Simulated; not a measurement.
**Knight shifts in MoPt2**

Wanted: spin susceptibility and spin part of the Knight shift of MoPt2, from the response to a Zeeman field.

Calculated with an electronic-structure code; DFT, PBE, plane-wave PAW, default files (PAW set soft_2), collinear spin, scalar-relativistic.

## (1) Starting point

Symmetry: Immm, No. 71, orthorhombic system. The conventional cell has a = 2.748 Å, b = 3.915 Å, c = 8.238 Å, α = 90.00°, β = 90.00°, γ = 90.00°. Nearest to Pt lie 7 Pt at 2.42 to 2.93 Å and 5 Mo at 2.68 to 2.91 Å. Nearest to Mo lie 10 Pt at 2.68 to 2.91 Å and 2 Mo at 2.75 Å. Farther neighbours are not listed.

The cell is an entry of the Crystallography Open Database; it need not be the form that is stable at ambient conditions.

## (2) The crystal in a Zeeman field

A field acting on the spins alone polarises the electrons at the Fermi level, and through exchange the cores. The spin density that this leaves at a nucleus gives the contact field (2μ₀/3) μB ρ_s, and its ratio to B is the isotropic contact shift K; the spin-dipolar anisotropy is not included. The field, 300 T, is far above laboratory fields so that the moment stands clear of numerical noise; it splits the spins by 35 meV, against a smearing of 100 meV. The net moment comes from states near the Fermi level, so the mesh must be dense.

input.yaml

```yaml
crystal:
  lattice:
    - [-1.374, 1.9575, 4.119]
    - [1.374, -1.9575, 4.119]
    - [1.374, 1.9575, -4.119]
  atoms:
    - { symbol: Pt, position: [0.353, 0.353, 0.0] }
    - { symbol: Pt, position: [0.647, 0.647, 0.0] }
    - { symbol: Mo, position: [0.0, 0.0, 0.0] }
kpoints:
  mp_grid: { grid: [19, 19, 19] }
scf:
  lower_state_search: "off"
  occupations: { method: fermi_dirac, width: 0.1 }
  convergence: { dr2_threshold: 1.0e-10 }
hamiltonian:
  xc: pbe
output:
  efg: { contact_densities: true, quadrupole_moments_barn: { Mo: -0.022 } }
  forces: false
  dos: { de: 0.02 }
  write_density: true
  write_potential: true
  elf: true
  volumetric_format: npy
magnetization:
  spin_polarized: true
  magnetic_field: 300
```

Started as:

```bash
dft run input.yaml --threads 4 --pin off --max-ram 8192MiB --backend cpu --events-out ev --progress --plain --runs-dir out
```

Numbers of over 12 decimals in the logs are rounded to 6 here.

The program printed:

```text
[a pick of lines, long numbers rounded; other set-up, energy and force rows are left out]
Functional definition: PBE
Basis set: ecut = 420 eV, 851 PW (Γ)
Symmetry: 8 space group operations
k-points: 1000 of 6859
SCF iter   1: F=—  HF=-30004.159508 eV  |F-HF|=—  |Δ(HF+E_count)|=         —  Δρ=5.70e-2 (↑5.65e-2 ↓5.70e-2)  dr2=6.42e0  dr2_m=9.08e-5  M=0.028 μB ∫|m|=0.028 μB  β_m=1.00  ethr=3.10e-3  ⟨swp⟩=5.3  Hψ=236837  notcnv=0  defer=475
preconditioner: auto → Kerker (q_TF=auto, 2.784 Å⁻¹)  [metal: Δε(μ)=0.002 eV  Ē_g=9.390 eV  σ=0.100 eV  W_gap=0.00  n_scr=10 (ndim 8)  ℏωp=28.4 eV  f_vac=0.000  D(μ)=1.62/eV (n_scr^D=10)]
SCF iter   2: F=—  HF=-30003.164296 eV  |F-HF|=—  |Δ(HF+E_count)|=   9.95e-1  Δρ=3.54e-2 (↑3.54e-2 ↓3.54e-2)  dr2=2.12e0  dr2_m=4.40e-6  M=0.032 μB ∫|m|=0.032 μB  β_m=1.00  ethr=3.10e-3  ⟨swp⟩=2.8  Hψ=116688  notcnv=0  defer=1421
SCF iter   3: F=—  HF=-29999.424186 eV  |F-HF|=—  |Δ(HF+E_count)|=    3.74e0  Δρ=6.53e-2 (↑5.96e-2 ↓6.53e-2)  dr2=7.05e-1  dr2_m=1.48e0  M=3.590 μB ∫|m|=3.590 μB  ethr=3.10e-3  ⟨swp⟩=2.0  Hψ=102983  notcnv=0  defer=1421
SCF iter   4: F=—  HF=-30002.030668 eV  |F-HF|=—  |Δ(HF+E_count)|=         —  Δρ=5.54e-2 (↑5.54e-2 ↓4.28e-2)  dr2=3.48e-1  dr2_m=9.06e-1  M=0.734 μB ∫|m|=0.759 μB  β_m=0.30  ethr=1.41e-3  ⟨swp⟩=2.1  Hψ=92382  notcnv=0  defer=2287
SCF iter   5: F=—  HF=-30002.217510 eV  |F-HF|=—  |Δ(HF+E_count)|=   1.87e-1  Δρ=4.16e-2 (↑4.16e-2 ↓3.23e-2)  dr2=1.73e-1  dr2_m=5.15e-1  M=0.585 μB ∫|m|=0.609 μB  β_m=0.30  ethr=6.96e-4  ⟨swp⟩=2.0  Hψ=70231  notcnv=0  defer=2277
SCF iter   6: F=—  HF=-30002.314503 eV  |F-HF|=—  |Δ(HF+E_count)|=   9.70e-2  Δρ=2.73e-2 (↑2.73e-2 ↓2.64e-2)  dr2=1.84e-2  dr2_m=2.88e-1  M=0.480 μB ∫|m|=0.505 μB  β_m=0.30  ethr=3.47e-4  ⟨swp⟩=2.0  Hψ=103030  notcnv=0  defer=2277
SCF iter   7: F=—  HF=-30002.389646 eV  |F-HF|=—  |Δ(HF+E_count)|=   7.51e-2  Δρ=2.07e-2 (↑2.02e-2 ↓2.07e-2)  dr2=2.34e-3  dr2_m=1.69e-1  M=0.387 μB ∫|m|=0.412 μB  β_m=0.30  ethr=3.69e-5  ⟨swp⟩=1.7  Hψ=80088  notcnv=0  defer=2046
SCF iter   8: F=—  HF=-30002.435144 eV  |F-HF|=—  |Δ(HF+E_count)|=   4.55e-2  Δρ=1.60e-2 (↑1.54e-2 ↓1.60e-2)  dr2=6.05e-4  dr2_m=9.97e-2  M=0.314 μB ∫|m|=0.340 μB  β_m=0.30  ethr=4.68e-6  ⟨swp⟩=2.2  Hψ=98246  notcnv=0  defer=1965
SCF iter   9: F=—  HF=-30002.462723 eV  |F-HF|=—  |Δ(HF+E_count)|=   2.76e-2  Δρ=1.23e-2 (↑1.20e-2 ↓1.23e-2)  dr2=3.06e-4  dr2_m=5.97e-2  M=0.257 μB ∫|m|=0.282 μB  β_m=0.65  ethr=1.21e-6  ⟨swp⟩=2.0  Hψ=109063  notcnv=0  defer=1811
SCF iter  10: F=—  HF=-30002.508100 eV  |F-HF|=—  |Δ(HF+E_count)|=   4.54e-2  Δρ=1.55e-3 (↑1.55e-3 ↓1.52e-3)  dr2=1.40e-5  dr2_m=9.51e-4  M=0.061 μB ∫|m|=0.074 μB  β_m=0.82  ethr=6.12e-7  ⟨swp⟩=3.1  Hψ=146000  notcnv=0  defer=1699
SCF iter  11: F=—  HF=-30002.509159 eV  |F-HF|=—  |Δ(HF+E_count)|=   1.06e-3  Δρ=5.18e-4 (↑5.18e-4 ↓4.87e-4)  dr2=1.67e-6  dr2_m=1.02e-4  M=0.045 μB ∫|m|=0.046 μB  β_m=0.91  ethr=2.81e-8  ⟨swp⟩=3.3  Hψ=159021  notcnv=0  defer=1357
SCF iter  12: F=—  HF=-30002.509206 eV  |F-HF|=—  |Δ(HF+E_count)|=         —  Δρ=5.06e-4 (↑5.06e-4 ↓5.02e-4)  dr2=2.12e-6  dr2_m=1.03e-4  M=0.029 μB ∫|m|=0.029 μB  β_m=0.91  ethr=3.34e-9  ⟨swp⟩=6.3  Hψ=304639  notcnv=0  defer=686
SCF iter  13: F=—  HF=-30002.509274 eV  |F-HF|=—  |Δ(HF+E_count)|=   6.77e-5  Δρ=1.85e-4 (↑1.64e-4 ↓1.85e-4)  dr2=3.17e-6  dr2_m=1.21e-5  M=0.035 μB ∫|m|=0.035 μB  β_m=0.96  ethr=3.34e-9  ⟨swp⟩=2.0  Hψ=132933  notcnv=0  defer=686
SCF iter  14: F=—  HF=-30002.509287 eV  |F-HF|=—  |Δ(HF+E_count)|=   1.31e-5  Δρ=1.02e-4 (↑1.02e-4 ↓4.47e-5)  dr2=1.63e-5  dr2_m=5.98e-7  M=0.038 μB ∫|m|=0.038 μB  β_m=0.80  ethr=3.34e-9  ⟨swp⟩=2.1  Hψ=112206  notcnv=0  defer=686
SCF iter  15: F=—  HF=-30002.509285 eV  |F-HF|=—  |Δ(HF+E_count)|=   1.45e-6  Δρ=3.43e-5 (↑2.15e-5 ↓3.43e-5)  dr2=1.81e-7  dr2_m=3.11e-7  M=0.038 μB ∫|m|=0.038 μB  β_m=0.90  ethr=3.34e-9  ⟨swp⟩=2.0  Hψ=97463  notcnv=0  defer=686
SCF iter  16: F=—  HF=-30002.509285 eV  |F-HF|=—  |Δ(HF+E_count)|=   3.56e-7  Δρ=3.70e-6 (↑3.00e-6 ↓3.70e-6)  dr2=6.15e-10  dr2_m=4.52e-9  M=0.039 μB ∫|m|=0.039 μB  β_m=0.95  ethr=3.61e-10  ⟨swp⟩=2.0  Hψ=111159  notcnv=0  defer=686
SCF iter  17: F=-30002.509285 eV  HF=-30002.509285 eV  |F-HF|=1.82e-11  |Δ(HF+E_count)|=   5.11e-9  Δρ=3.25e-7 (↑3.25e-7 ↓2.68e-7)  dr2=4.58e-12  dr2_m=3.44e-11  M=0.039 μB ∫|m|=0.039 μB  β_m=0.98  ethr=1.00e-12  ⟨swp⟩=4.1  Hψ=219785  notcnv=0
SCF iter  18: F=-30002.509285 eV  HF=-30002.509285 eV  |F-HF|=7.28e-12  |Δ(HF+E_count)|=  4.37e-11  Δρ=4.10e-8 (↑3.40e-8 ↓4.10e-8)  dr2=8.22e-13  dr2_m=4.33e-13  M=0.039 μB ∫|m|=0.039 μB  ethr=1.00e-12  ⟨swp⟩=1.0  Hψ=138578  notcnv=0
SCF converged after 18 iterations
Magnetization: 0.0385 μB (25.0193 up, 24.9807 down)
Absolute magnetization: 0.0385 μB (∫|ρ↑−ρ↓|, with the PAW one-centre terms)
Per-site moments (μB) at R_I (Å): [(0.00614581, 0.999063), (0.00614581, 0.999063), (0.018489, 1.105790)]
Free energy (F): -30002.509285 eV
Fermi energy:    23.811537 eV
--- PAW observables at the nuclei: V_zz in 10²¹ V/m², potentials from the cell's mean, atoms counted from 1 ---
  atom   1  Pt V_zz =    +9.420015   η = 0.7095   by run symmetry: allowed
            electrostatic potential = -16128.324532 V   contact ρ = 12084629.133961 e/Å³   contact ρ_s (e/Å³): all electrons -0.011509, valence +0.013601
  atom   2  Pt V_zz =    +9.420015   η = 0.7095   by run symmetry: allowed
            electrostatic potential = -16128.324532 V   contact ρ = 12084629.133961 e/Å³   contact ρ_s (e/Å³): all electrons -0.011509, valence +0.013601
  atom   3  Mo V_zz =    -3.822850   η = 0.6579   by run symmetry: allowed   C_q = +2.0336 MHz
            electrostatic potential = -6367.456936 V   contact ρ = 595267.297185 e/Å³   contact ρ_s (e/Å³): all electrons -0.008214, valence +0.018183
--- Band table (eV; the first three rows and the last of 2000) ---
  k-point 0 ↑: bands = ["-75.2409", "-75.1950", "-37.6507", "-29.8195", "-29.4903", "-29.4461", "-29.2596", "-29.2492", "-29.2438", "-11.7891", "-11.7439", "-11.2277", "13.8661", "17.5743", "17.7438", "18.5668", "18.9723", "19.3672", "19.8280", "19.9781", "20.6162", "20.8409", "21.7548", "22.0471", "22.2247", "22.9669", "24.7990", "26.1198", "28.9338", "29.9621", "32.3436", "33.5800", "34.3629"]
  k-point 1 ↑: bands = ["-75.2404", "-75.1947", "-37.6480", "-29.8183", "-29.4886", "-29.4461", "-29.2677", "-29.2587", "-29.2412", "-11.7877", "-11.7405", "-11.2535", "13.9819", "17.6443", "17.8188", "18.5467", "18.9575", "19.2177", "19.8075", "19.9547", "20.4699", "21.0777", "21.3490", "22.0128", "22.6728", "23.0185", "24.7754", "26.0961", "29.0960", "30.0137", "32.2045", "32.9313", "34.9819"]
  k-point 2 ↑: bands = ["-75.2390", "-75.1941", "-37.6401", "-29.8147", "-29.4839", "-29.4465", "-29.2909", "-29.2800", "-29.2398", "-11.7836", "-11.7310", "-11.3275", "14.3161", "17.8314", "18.0324", "18.4317", "18.9017", "18.9410", "19.7186", "19.8860", "20.3620", "20.9634", "21.4120", "21.9611", "23.1341", "23.1449", "24.7499", "25.9966", "29.5341", "30.1992", "31.8864", "32.0114", "35.8655"]
  k-point 999 ↓: bands = ["-75.1927", "-75.1656", "-37.6012", "-29.7085", "-29.5089", "-29.3464", "-29.2772", "-29.2665", "-29.1763", "-11.7354", "-11.7004", "-11.2020", "16.0879", "16.5093", "16.7409", "17.2654", "18.0431", "19.5761", "20.2259", "20.3067", "20.8589", "21.3967", "22.1838", "22.5817", "23.0821", "24.9973", "25.0145", "25.2436", "25.4696", "27.2918", "33.5785", "35.2930", "36.6576"]
```

Wall time 2.7 min (4 threads of Intel Xeon at 2.50GHz (Skylake/Cascade Lake), shared host); peak memory 2 GiB; 10 min of CPU time.

The moment is 0.0385 μB a cell, a spin susceptibility of 23.9 × 10⁻⁶ emu per mole of atoms. With 7.769 T for 1 e/Å³:

| site | nucleus | contact shift (ppm) | from valence states | rest (mostly cores) |
| --- | --- | --- | --- | --- |
| Pt | 195Pt | -298 | 352 | -650 |
| Mo | 95Mo | -213 | 471 | -684 |

The split depends on the files: semicore shells that they treat as valence count in the first part.

## (3) Is the response linear?

The shift is a ratio that holds only while the moment grows in step with the field, so the field is doubled.

input.yaml, as its differences from that of step 2:

```diff
@@ -20,9 +20,4 @@
   forces: false
-  dos: { de: 0.02 }
-  write_density: true
-  write_potential: true
-  elf: true
-  volumetric_format: npy
 magnetization:
   spin_polarized: true
-  magnetic_field: 300
+  magnetic_field: 600
```

The program printed:

```text
[a pick of lines, long numbers rounded; other set-up, energy and force rows are left out]
[...]
Basis set: ecut = 420 eV, 851 PW (Γ), FFT grids on a1+a3, a2+a3, a3
[... 1 set-up line as in the run before ...]
k-points: 1000 of 6859
[...]
SCF converged after 17 iterations
Magnetization: 0.0770 μB (25.0385 up, 24.9615 down)
Absolute magnetization: 0.0770 μB (∫|ρ↑−ρ↓|, with the PAW one-centre terms)
Per-site moments (μB) at R_I (Å): [(0.012287, 0.999063), (0.012287, 0.999063), (0.036967, 1.105790)]
Free energy (F): -30002.510288 eV
Fermi energy:    23.811325 eV
[...]
atom   1  Pt V_zz =    +9.426448   η = 0.7097   by run symmetry: allowed
[...]
atom   2  Pt V_zz =    +9.426448   η = 0.7097   by run symmetry: allowed
[...]
atom   3  Mo V_zz =    -3.818601   η = 0.6593   by run symmetry: allowed   C_q = +2.0313 MHz
[...]
```

Run time: 2 min. Hardware: 4 threads; peak memory 2 GiB.

The moment goes from 0.0385 to 0.0770 μB, a factor of 2.00, and the shift of Pt from -298 to -300 ppm. The response is linear on all sites, to 3 % of the larger of shift and valence part or 3 ppm; the largest move is -2 ppm, on Pt.

## (4) Other settings

Each row names what differs in the settings from the first run, the PAW files staying the same unless named (PBE, default files (PAW set soft_2), mesh 19×19×19, fermi dirac smearing of 0.1 eV, cutoff 420 eV, 300 T). Shifts in ppm; times on 4 threads of Intel Xeon at 2.50GHz (Skylake/Cascade Lake), shared host.

| run | time | χ_s (10⁻⁶ emu/mol) | Pt | Mo |
| --- | --- | --- | --- | --- |
| first run | 2.7 min | 23.9 | -298 | -213 |
| gaussian 0.1 eV | 2.1 min | 24.7 | -64 | -253 |
| LDA | 1.9 min | 22.6 | 505 | 49 |
| fermi dirac 0.025 eV | 2.1 min | 24.5 | 60 | -273 |

## (5) What came out

| Property | Result |
| --- | --- |
| 195Pt contact shift | -298 ppm |
| 95Mo contact shift | -213 ppm |
| spin susceptibility | 23.9 × 10⁻⁶ emu per mole of atoms |

The spin part of the Knight shift is -298 ppm on Pt and -213 ppm on Mo in the first run. For its size, with shifts under 60 ppm counted as 60, Pt moves most with the settings. Another form of smearing at the same width (gaussian) changes the shift of Pt by +234 ppm; it is narrower in effect than Fermi-Dirac smearing, so mesh noise enters. No row of the table has a finer mesh on this cell, so the value may still hold a sampling error. Narrowing the smearing to 0.025 eV on the same mesh changes the shift of Pt by +359 ppm; a narrower smearing also needs a finer mesh, so this mixes a real change with noise. Another functional changes the shift of Pt by +803 ppm (LDA). Over the rows of this table on the first cell the shift spans -298 to 505 ppm on Pt and -273 to 49 ppm on Mo. On Pt and Mo the runs differ even in sign. On Pt the cores give a negative part that outweighs the valence part, as is usual where d states carry the induced moment. On Mo the cores give a negative part that outweighs the valence part, as is usual where d states carry the induced moment. 1 further run of this session (failed, refused or on trial settings) is not shown. The orbital shift is left out; on d- and f-block metals such as Pt and Mo it can be large. Spin-orbit coupling is missing.

[Logs are printed without paths, hosts, clocks, repeated set-up lines and the standing remarks that a program may print on its own settings, such as how far it seeks lower states.]

[Hosts, paths, dates, database ids (printed as entryN), source tags and the programs' standing remarks are cut or masked in the printed files.]
